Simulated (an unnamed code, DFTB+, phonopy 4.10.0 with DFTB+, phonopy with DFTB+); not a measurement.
# YSe (Fm-3m): a ladder of cost for phonons, part 2 of 3

Wanted: phonons of YSe (Fm-3m) from tight binding beside DFT, with their cost.

unnamed code; DFT PBEsol, scalar-relativistic, plane waves, PAW (first level; the others are named where they enter).

So far. Step 4 (Tight relaxation): The pressure is down to 1.6e-5 GPa, small enough for phonons. Step 5 (Linear response in the unnamed code): The lowest mode on the 3×3×3 mesh, acoustic ones at Γ apart, lies at 60 cm⁻¹.

**6. Forces on displaced supercells, DFTB+ GFN1-xTB**

Moving one atom of a 3×3×3 supercell by 0.03 Å and reading all forces gives a row of force constants; symmetry keeps the number of cells small. Extended tight binding keeps a minimal basis and fitted matrix elements, to save cost against DFT; its parameters were fitted to molecules.

This step: GFN1-xTB tight binding, periodic (DFTB+ 25.1).

Contents of forces.py:

```python
import os
import numpy as np
from ase.io import read, write
from ase.units import Rydberg
from ase.calculators.dftb import Dftb
from glob import glob

def calculator(label):
    return Dftb(label=label, directory=label, kpts={'size': (4, 4, 4), 'gamma': True}, Hamiltonian_='xTB', Hamiltonian_Method='GFN1-xTB', Hamiltonian_SCCTolerance=1e-8, Hamiltonian_MaxSCCIterations=200, Hamiltonian_Filling='Fermi { Temperature [K] = 1160 }', Hamiltonian_Mixer='Broyden { MixingParameter = 0.1 }')

forces = []
for name in sorted(glob('POSCAR-*')):
    atoms = read(name, format='vasp')
    atoms.calc = calculator(name.replace('POSCAR', 'disp'))
    forces.append(atoms.get_forces())
    print(name, 'energy', round(atoms.get_potential_energy(), 6), 'eV  largest force', round(float(abs(forces[-1]).max()), 5), 'eV/A', flush=True)
np.save('forces.npy', np.array(forces))
```

Contents of POSCAR:

```
Y  Se
 1.0000000000000000
    -2.8444485777673449   -0.0000000000000000    2.8444485777673449
     0.0000000000000000    2.8444485777673449    2.8444485777673449
    -2.8444485777673449    2.8444485777673449    0.0000000000000000
 Y   Se 
   1   1
Direct
  0.5000000000000000  0.5000000000000000  0.5000000000000000
 -0.0000000000000000  0.0000000000000000 -0.0000000000000000
```

Contents of displace.py:

```python
import phonopy
from phonopy.interface.calculator import read_crystal_structure, write_supercells_with_displacements
cell, info = read_crystal_structure('POSCAR', interface_mode='vasp')
ph = phonopy.Phonopy(cell, supercell_matrix=[3, 3, 3], primitive_matrix='P')
ph.generate_displacements(distance=0.03)
write_supercells_with_displacements('vasp', ph.supercell, ph.supercells_with_displacements)
ph.save('phonopy_disp.yaml')
print(len(ph.supercells_with_displacements), 'displaced supercells of', len(ph.supercell), 'atoms')
```

Started as:

```console
$ python displace.py
$ OMP_NUM_THREADS=2 python forces.py
```

The program printed:

```text
POSCAR-001 energy -3305.200965 eV  largest force 0.07757 eV/A
POSCAR-002 energy -3305.200549 eV  largest force 0.09643 eV/A
```

The largest force components lie between 0.078 and 0.096 eV/Å.

**7. From forces to phonons, DFTB+ GFN1-xTB**

Forces over shifts give the constants, symmetry fills in the rest, and the drift of the forces is removed so that the acoustic modes vanish at Γ. Only wavevectors that fit the supercell are exact.

Contents of phonons.py:

```python
import numpy as np
import phonopy

ph = phonopy.load('phonopy_disp.yaml', produce_fc=False, is_nac=False)
f = np.load('forces.npy')
ph.forces = f - f.mean(axis=1, keepdims=True)
ph.produce_force_constants()
ph.symmetrize_force_constants()
ph.run_mesh([3, 3, 3], is_gamma_center=True)
m = ph.get_mesh_dict()
for q, w, x in zip(m['qpoints'], m['weights'], m['frequencies']):
    print('q', np.round(q, 4), 'weight', w, 'THz', np.round(x, 3))
ph.run_mesh([15, 15, 15], is_gamma_center=True)
ph.run_thermal_properties(temperatures=[100, 300], cutoff_frequency=0.05)
for t, F, S, C in zip(*ph.thermal_properties.thermal_properties):
    print(f'T {t:.0f} K  F {F:.3f} kJ/mol  S {S:.3f} J/K/mol  Cv {C:.3f} J/K/mol')
```

Started as:

```console
$ python phonons.py
```

The program printed:

```text
<dir> DeprecationWarning: get_mesh_dict() is deprecated. Use the mesh property to access the Mesh result object; its qpoints, weights, frequencies, eigenvectors, and group_velocities attributes replace the dict keys.
  m = ph.get_mesh_dict()
q [0. 0. 0.] weight 1 THz [0.    0.    0.    4.517 4.517 4.517]
q [0.3333 0.     0.    ] weight 8 THz [2.284 2.284 2.719 3.866 3.866 4.735]
q [0.3333 0.3333 0.    ] weight 6 THz [-1.18  -1.18   2.801  4.557  4.879  4.879]
q [-0.3333  0.3333  0.    ] weight 12 THz [0.624 1.739 2.755 4.287 4.435 5.02 ]
T 100 K  F 2.150 kJ/mol  S 34.748 J/K/mol  Cv 35.867 J/K/mol
T 300 K  F -9.999 kJ/mol  S 79.995 J/K/mol  Cv 44.126 J/K/mol
```

Worked out from the results:

* share of modes beyond 3i cm⁻¹ on the dense interpolated mesh: 0.0904
* lowest frequency on the path: -45.32 cm⁻¹
* highest optical zone-centre mode (no LO-TO term): 150.7 cm⁻¹
* lowest optical zone-centre mode: 150.7 cm⁻¹
* lowest mode on the q mesh (acoustic ones at the zone centre apart): -39.35 cm⁻¹

No LO-TO term; unit eigenvectors of the mass-weighted matrix. The modes at Γ (shares of kinetic energy by element, %):

```csv
mode,frequency (cm⁻¹),symmetry,Y %,Se %
1,0.0,T1u,53,47
2,0.0,T1u,53,47
3,0.0,T1u,53,47
4,150.7,T1u,47,53
5,150.7,T1u,47,53
6,150.7,T1u,47,53
```

Frequencies (cm⁻¹) at each irreducible wavevector; negative means imaginary. Frequencies by wavevector:

```csv
q (fractions),star,mode 1,mode 2,mode 3,mode 4,mode 5,mode 6
0 0 0,1,0,0,0,150.7,150.7,150.7
0.3333 0 0,8,76.17,76.17,90.69,129,129,157.9
0.3333 0.3333 0,6,-39.35,-39.35,93.44,152,162.8,162.8
-0.3333 0.3333 0,12,20.81,58,91.89,143,147.9,167.4
```

Phonopy, no LO-TO term. Phonon branches along the path, in cm⁻¹:

```csv
point,branch 1,branch 2,branch 3,branch 4,branch 5,branch 6
Γ,0,0,0,151,151,151
halfway,-32,-32,111,131,158,158
X,-45,-45,58,167,167,173
halfway,-35,-18,53,163,164,172
U,33,38,66,153,156,170
jump to K,33,38,66,153,156,170
halfway,-30,91,94,120,148,158
Γ,0,0,0,151,151,151
halfway,60,60,68,138,138,159
L,99,99,110,110,124,145
halfway,56,56,108,125,153,157
W,8,8,104,125,168,168
halfway,-40,48,49,154,167,171
X,-45,-45,58,167,167,173
```

The phonon branches as a text plot (rows in cm⁻¹):

```
    168 |         ************                          *********
    159 |     *****     **    *****       ******      **      *
    150 |*****   *        **    **********      *  ****      *
    141 |   **  *           ****   *      ***    **         *
    132 |     **             *   **          **    **      *
    123 |                     * *              **** *******
    114 |      *             ***                ******
    105 |     * *           *  *               *      ******
     95 |        *            ***                **
     86 |    *            ** *  *             ***  **       *
     77 |         *              *           **     *
     68 |   *      *        *     *         **       *
     59 |           **** *                 **         *      * **
     50 |  *            * **       *       *                  *
     41 |                *                *            *     *
     32 |               *           *    *              *   * *
     23 | *              ***            *                * *
     14 |                            **
      5 |                                                 *
     -4 |**                 *        ***
    -14 |  **                      **                      *
    -23 |    *          *    *   **
    -32 |     ***      *      ***                           *  *
    -41 |        *******                                     ****
         Γ           X  U|K            Γ         L        W     X
```

Phonopy on the run's constants, 17x17x17 mesh, Gaussian sigma 2.0 cm-1. Table of phonon density of states by wavenumber; read off at these points; values in 1/cm⁻¹/cell:

```csv
wavenumber (cm⁻¹),Se,Y
-55.0,0,0
-50.0,2.9e-5,4.0e-5
-45.0,0.00141,0.00204
-40.0,0.00509,0.00726
-35.0,0.00681,0.00949
-30.0,0.00865,0.0117
-25.0,0.00870,0.0117
-20.0,0.00563,0.00776
-15.0,0.00633,0.00874
-10.0,0.00266,0.00349
-5.0,9.7e-4,0.00118
0.0,0.00123,0.00156
5.0,9.2e-4,0.00119
10.0,0.0026,0.00341
15.0,0.00365,0.00498
20.0,0.00606,0.00891
25.0,0.00564,0.00801
30.0,0.00685,0.00977
35.0,0.00742,0.0107
40.0,0.00801,0.0121
45.0,0.00917,0.0138
50.0,0.0108,0.0171
55.0,0.00759,0.0122
60.0,0.0108,0.0174
60.9,0.0114,0.0185
65.0,0.01,0.0169
70.0,0.00901,0.0151
75.0,0.00912,0.0162
80.0,0.00966,0.0187
85.0,0.00959,0.0197
90.0,0.00764,0.0175
95.0,0.00849,0.0254
100.0,0.00794,0.0235
105.0,0.00586,0.0273
106.8,0.00528,0.0293
110.0,0.00548,0.0217
115.0,0.00674,0.00589
120.0,0.0111,0.00398
125.0,0.0297,0.0101
126.6,0.0331,0.00999
130.0,0.0254,0.00984
135.0,0.0281,0.0134
140.0,0.0294,0.0141
145.0,0.0306,0.0165
150.0,0.0409,0.0237
155.0,0.0505,0.0309
158.7,0.0663,0.0424
160.0,0.0654,0.0419
165.0,0.0516,0.0326
170.0,0.0191,0.0108
175.0,0.00126,6.4e-4
180.0,6.2e-7,6.2e-7
```

The thermal lines of the log leave the imaginary modes out and are not taken as results.

The top of the spectrum, reached at another wavevector, goes from 214 cm⁻¹ in the first level to 173 cm⁻¹ in the same cell, which was relaxed with PBEsol and not with GFN1-xTB. An imaginary mode of 39i cm⁻¹ appears.

**8. Side by side: unnamed-code PBEsol and DFTB+ GFN1-xTB**

Modes are matched by rank at each shared wavevector, so modes of unlike symmetry can be paired where their order differs.

Numbers from this step:

```yaml
root_mean_square_difference: 52.05 cm⁻¹
largest_difference: 98.92 cm⁻¹
root_mean_square_difference_on_the_path: 48.4 cm⁻¹
largest_difference_on_the_path: 100.6 cm⁻¹
```

The 12 of 21 modes that differ most. Frequencies side by side:

```csv
q (reciprocal lattice),mode,unnamed-code PBEsol (cm⁻¹),DFTB+ GFN1-xTB (cm⁻¹)
0 0 0,4,213.7,150.7
0 0 0,5,213.7,150.7
0 0 0,6,213.7,150.7
0 0 0.3333,4,187.8,129
0 0 0.3333,5,188.9,129
0 0.3333 0.3333,1,59.57,-39.35
0 0.3333 0.3333,2,59.57,-39.35
0 0.3333 0.3333,5,210.1,162.8
0 0.3333 0.3333,6,210.1,162.8
0 0.3333 -0.3333,1,69.19,20.81
0 0.3333 -0.3333,4,188.2,143
0 0.3333 -0.3333,5,188.6,147.9
```

Lines: unnamed-code PBEsol. Phonon branches along the path, in cm⁻¹:

```csv
point,branch 1,branch 2,branch 3,branch 4,branch 5,branch 6
Γ,0,0,0,214,214,214
halfway,57,57,119,174,212,212
X,36,47,47,209,210,210
halfway,46,58,59,206,207,208
U,61,80,86,196,198,207
K,61,80,86,196,198,207
halfway,62,111,117,182,183,212
Γ,0,0,0,214,214,214
halfway,81,81,100,196,199,199
L,130,132,132,171,171,180
halfway,92,95,125,174,195,197
W,58,58,118,174,208,208
halfway,50,51,82,196,208,210
X,36,47,47,209,210,210
```

The same for DFTB+ GFN1-xTB:

```csv
point,branch 1,branch 2,branch 3,branch 4,branch 5,branch 6
Γ,0,0,0,151,151,151
X,-45,-45,58,167,167,173
U,33,38,66,153,156,170
K,33,38,66,153,156,170
Γ,0,0,0,151,151,151
L,99,99,110,110,124,145
W,8,8,104,125,168,168
X,-45,-45,58,167,167,173
```

The first set of phonon branches as a text plot (rows in cm⁻¹):

```
    209 |***********************************            *********
    198 |   *     *     **        *        ***       ***      *
    187 |    *   *        ***   **           ****  ***      **
    176 |     ***            ***                ************
    165 |                                        *
    155 |
    144 |
    133 |                     *                  ****
    122 |      *             ****             ***  ********
    111 |     * *           **  **           * *    *      *
    101 |    *            ***               * *      *      *
     90 |        *        **     **        * *        *      *
     79 |   *            *        *         *          *
     68 |         *     * ******   *      **            **    *
     57 |  *   *****   * *      ** *     **              ***** *
     47 |    **     *****         * *    *                    ***
     36 |   *        **            **   *                       *
     25 | **                        *** *
     14 | *                          **
      3 |*                             *
     -7 |
    -18 |
    -29 |
    -40 |
         Γ           X   K             Γ         L        W     X
```

Differences on the mesh leave out the acoustic modes at Γ and count each listed wavevector once.

The largest difference on the solved modes is 98.9 cm⁻¹, 46 % of the first level's highest frequency, between 60 and 39i cm⁻¹ as paired by rank.

**9. The level's own cell, DFTB+ GFN1-xTB**

A level has its own equilibrium cell, which is sought here; levels that aren't relaxed below take the first one's cell. 

Contents of relax.py:

```python
import os
import numpy as np
from ase.io import read, write
from ase.units import Rydberg
from ase.calculators.dftb import Dftb
from ase.constraints import FixSymmetry
from ase.optimize import BFGS
from ase.filters import FrechetCellFilter

def calculator(label):
    return Dftb(label=label, directory=label, kpts={'size': (12, 12, 12), 'gamma': True}, Hamiltonian_='xTB', Hamiltonian_Method='GFN1-xTB', Hamiltonian_SCCTolerance=1e-8, Hamiltonian_MaxSCCIterations=200, Hamiltonian_Filling='Fermi { Temperature [K] = 1160 }', Hamiltonian_Mixer='Broyden { MixingParameter = 0.1 }')

atoms = read('POSCAR')
atoms.set_constraint(FixSymmetry(atoms))
atoms.calc = calculator('relax')
opt = BFGS(FrechetCellFilter(atoms), trajectory='relax.traj')
if not opt.run(fmax=0.002, steps=60):
    raise RuntimeError('relaxation not converged')
print('cell', atoms.cell.cellpar().round(4), 'volume per atom', round(atoms.get_volume() / len(atoms), 4))
atoms.set_constraint()
if not os.environ.get('OMPI_COMM_WORLD_RANK', '0').strip('0'):
    write('POSCAR_relaxed', atoms, format='vasp', direct=True, parallel=False)
```

POSCAR is that of step 6.

Started as:

```console
$ OMP_NUM_THREADS=2 python relax.py
```

The program printed:

```text
[clock times left out]
Step          Energy          fmax
BFGS:    0     -122.414908        1.312924
BFGS:    1     -122.483747        1.158687
BFGS:    2     -122.632415        0.582889
BFGS:    3     -122.673965        0.023993
BFGS:    4     -122.674045        0.005952
BFGS:    5     -122.674043        0.000015
cell [ 4.2586  4.2586  4.2586 60.     60.     60.    ] volume per atom 27.3058
```

The steps of the relaxation:

```csv
step,energy less that of the first step (eV),volume (Å³)
1,0.0000,46.03
2,-0.0688,47.34
3,-0.2175,58.48
4,-0.2591,54.49
5,-0.2591,54.64
6,-0.2591,54.61
```

```csv
"conventional cell, symmetrised",before,after,change
a (Å),5.689,6.023,+5.9 %
b (Å),5.689,6.023,+5.9 %
c (Å),5.689,6.023,+5.9 %
volume (Å³/atom),23.01,27.31,+18.6 %
```

The relaxed structure:

```xyz
2
Lattice="-3.0113 0.0000 3.0113 0.0000 3.0113 3.0113 -3.0113 3.0113 0.0000" Properties=species:S:1:pos:R:3 pbc="T T T"
Y    -3.0113    3.0113    3.0113
Se    0.0000    0.0000    0.0000
```

Worked out from the results:

* volume per atom: 27.31 Å³

Its volume is 18.6 % above that of the first level.

**10. Forces on displaced supercells, DFTB+ GFN1-xTB (own cell)**

forces.py is that of step 6.

Contents of POSCAR:

```
Y  Se
 1.0000000000000000
    -3.0112817999999995    0.0000000000000000    3.0112818000000008
     0.0000000000000000    3.0112817999999981    3.0112818000000003
    -3.0112817999999999    3.0112817999999986    0.0000000000000000
 Y   Se 
   1   1
Direct
  0.5000000000000002  0.4999999999999998  0.4999999999999999
  0.0000000000000000  0.0000000000000000  0.0000000000000000
```

displace.py is that of step 6.

Started as:

```console
$ python displace.py
$ OMP_NUM_THREADS=2 python forces.py
```

The program printed:

```text
POSCAR-001 energy -3312.197788 eV  largest force 0.06528 eV/A
POSCAR-002 energy -3312.19759 eV  largest force 0.07633 eV/A
```

The largest force components lie between 0.065 and 0.076 eV/Å.

**11. From forces to phonons, DFTB+ GFN1-xTB (own cell)**

phonons.py is that of step 7.

Started as:

```console
$ python phonons.py
```

The program printed:

```text
<dir> DeprecationWarning: get_mesh_dict() is deprecated. Use the mesh property to access the Mesh result object; its qpoints, weights, frequencies, eigenvectors, and group_velocities attributes replace the dict keys.
  m = ph.get_mesh_dict()
q [0. 0. 0.] weight 1 THz [-0.     0.     0.     4.151  4.151  4.151]
q [0.3333 0.     0.    ] weight 8 THz [2.038 2.038 3.062 3.488 3.488 3.917]
q [0.3333 0.3333 0.    ] weight 6 THz [1.758 1.758 2.716 3.89  3.89  4.018]
q [-0.3333  0.3333  0.    ] weight 12 THz [1.619 2.529 2.614 3.239 3.958 4.212]
T 100 K  F 1.987 kJ/mol  S 38.973 J/K/mol  Cv 41.704 J/K/mol
T 300 K  F -11.699 kJ/mol  S 89.911 J/K/mol  Cv 48.854 J/K/mol
```

Numbers from this step:

* share of modes beyond 3i cm⁻¹ on the dense interpolated mesh: 0
* mean frequency: 99.9 cm⁻¹
* Debye temperature (second moment): 194 K
* logarithmic mean frequency: 94.4 cm⁻¹
* lowest frequency on the path: 0 cm⁻¹
* highest optical zone-centre mode (no LO-TO term): 138.4 cm⁻¹
* lowest optical zone-centre mode: 138.4 cm⁻¹
* lowest mode on the q mesh (acoustic ones at the zone centre apart): 54.02 cm⁻¹
* zero-point energy per atom: 18.57 meV
* heat capacity at 300 K: 24.43 J/(mol atoms K)
* vibrational entropy at 300 K: 44.99 J/(mol atoms K)

No LO-TO term; unit eigenvectors of the mass-weighted matrix. The modes at Γ (shares of kinetic energy by element, %):

```csv
mode,frequency (cm⁻¹),symmetry,Y %,Se %
1,0.0,T1u,53,47
2,0.0,T1u,53,47
3,0.0,T1u,53,47
4,138.4,T1u,47,53
5,138.4,T1u,47,53
6,138.4,T1u,47,53
```

Frequencies (cm⁻¹) at each irreducible wavevector; negative means imaginary. Frequencies by wavevector:

```csv
q (fractions),star,mode 1,mode 2,mode 3,mode 4,mode 5,mode 6
0 0 0,1,0,0,0,138.4,138.4,138.4
0.3333 0 0,8,67.97,67.97,102.1,116.3,116.3,130.7
0.3333 0.3333 0,6,58.64,58.64,90.59,129.8,129.8,134
-0.3333 0.3333 0,12,54.02,84.35,87.19,108,132,140.5
```

Phonopy, no LO-TO term. Phonon branches along the path, in cm⁻¹:

```csv
point,branch 1,branch 2,branch 3,branch 4,branch 5,branch 6
Γ,0,0,0,138,138,138
halfway,48,48,104,118,132,132
X,61,68,68,128,128,152
halfway,59,71,71,124,129,150
U,56,78,79,116,132,145
jump to K,56,78,79,116,132,145
halfway,44,68,102,118,123,133
Γ,0,0,0,138,138,138
halfway,54,54,85,126,126,133
L,88,88,98,98,117,128
halfway,72,75,94,105,130,135
W,59,59,96,112,138,138
halfway,59,65,80,122,130,148
X,61,68,68,128,128,152
```

The phonon branches as a text plot (rows in cm⁻¹):

```
    149 |          ******                                    ****
    143 |         *      ***                               **
    136 |******  *          ***  ***********         ********
    130 |   ** *************** *****      *************      ****
    124 |     * *     ***     * **          **      *         **
    117 |      *         *     **             *  ***        **
    111 |                 **   *               **      *****
    105 |      *            *** *             * *    **
     98 |       *            *                   ****    **
     92 |     *  *          *    *           *      *****  **
     86 |                 *****             *    ****        *
     79 |    *    *      *     *                *    *        *
     73 |          *   **         *        *   *     **        *
     67 |          ****         *             *        **    ****
     60 |   *    **  ****        * *      *  *          *********
     54 |       *        *****              *
     48 |      *              *** *      * *
     41 |  *  *                  *  *
     35 |    *                    **    * *
     29 |   *                      **    *
     22 | *                          ** *
     16 |  *                        ***
     10 | *                          **
      3 |*                             *
         Γ           X  U|K            Γ         L        W     X
```

The phonon density of states has structure finer than the step of the table below, so its rows give means over 10 cm⁻¹, whole bins alone (the curve runs from -10 to 166 cm⁻¹). Peaks (cm⁻¹: height): Se 63.2: 0.0255, 131.9: 0.115; Y 64.3: 0.0436, 131.9: 0.0648.

Phonopy on the run's constants, 17x17x17 mesh, Gaussian sigma 2.0 cm-1. The phonon density of states by wavenumber; means over each step; values in 1/cm⁻¹/cell:

```csv
wavenumber (cm⁻¹),Se,Y
0,2.7e-5,3.3e-5
10,2.2e-4,2.4e-4
20,8.0e-4,9.1e-4
30,0.00195,0.00227
40,0.00449,0.00543
50,0.0106,0.0145
60,0.0238,0.0389
70,0.0214,0.0398
80,0.0153,0.0371
90,0.0124,0.0346
100,0.0168,0.0218
110,0.0300,0.0151
120,0.0410,0.0212
130,0.0832,0.0475
140,0.0323,0.0176
150,0.00550,0.00285
160,2.7e-5,1.5e-5
```

Harmonic thermodynamic functions per atom, summed over the density of states scaled to three modes an atom; melting is ignored. Thermodynamic functions:

```csv
T (K),F_vib (meV/atom),S (J/mol-atom/K),C_V (J/mol-atom/K)
0,18.57,0,0
50,17.38,7.378,13.3
100,10.27,19.51,20.86
200,-18.83,35.19,23.81
300,-60.7,44.99,24.43
400,-111.2,52.05,24.65
500,-168.1,57.56,24.76
600,-230.1,62.08,24.82
700,-296.5,65.91,24.85
800,-366.6,69.23,24.87
900,-439.9,72.16,24.89
1000,-516.1,74.78,24.9
```

The top of the spectrum, reached at another wavevector, goes from 214 cm⁻¹ in the first level to 152 cm⁻¹, in a cell 18.6 % larger, which alone would push it that way.

[end of part 2 of 3]

[Host names and launcher messages were left out of these logs when they were recorded.]

[Logs are printed without paths, hosts, clocks, repeated set-up lines and the standing remarks that a program may print on its own settings, such as how far it seeks lower states.]

[Hosts, paths, dates, database ids (printed as entryN), source tags and the programs' standing remarks are cut or masked in the printed files.]
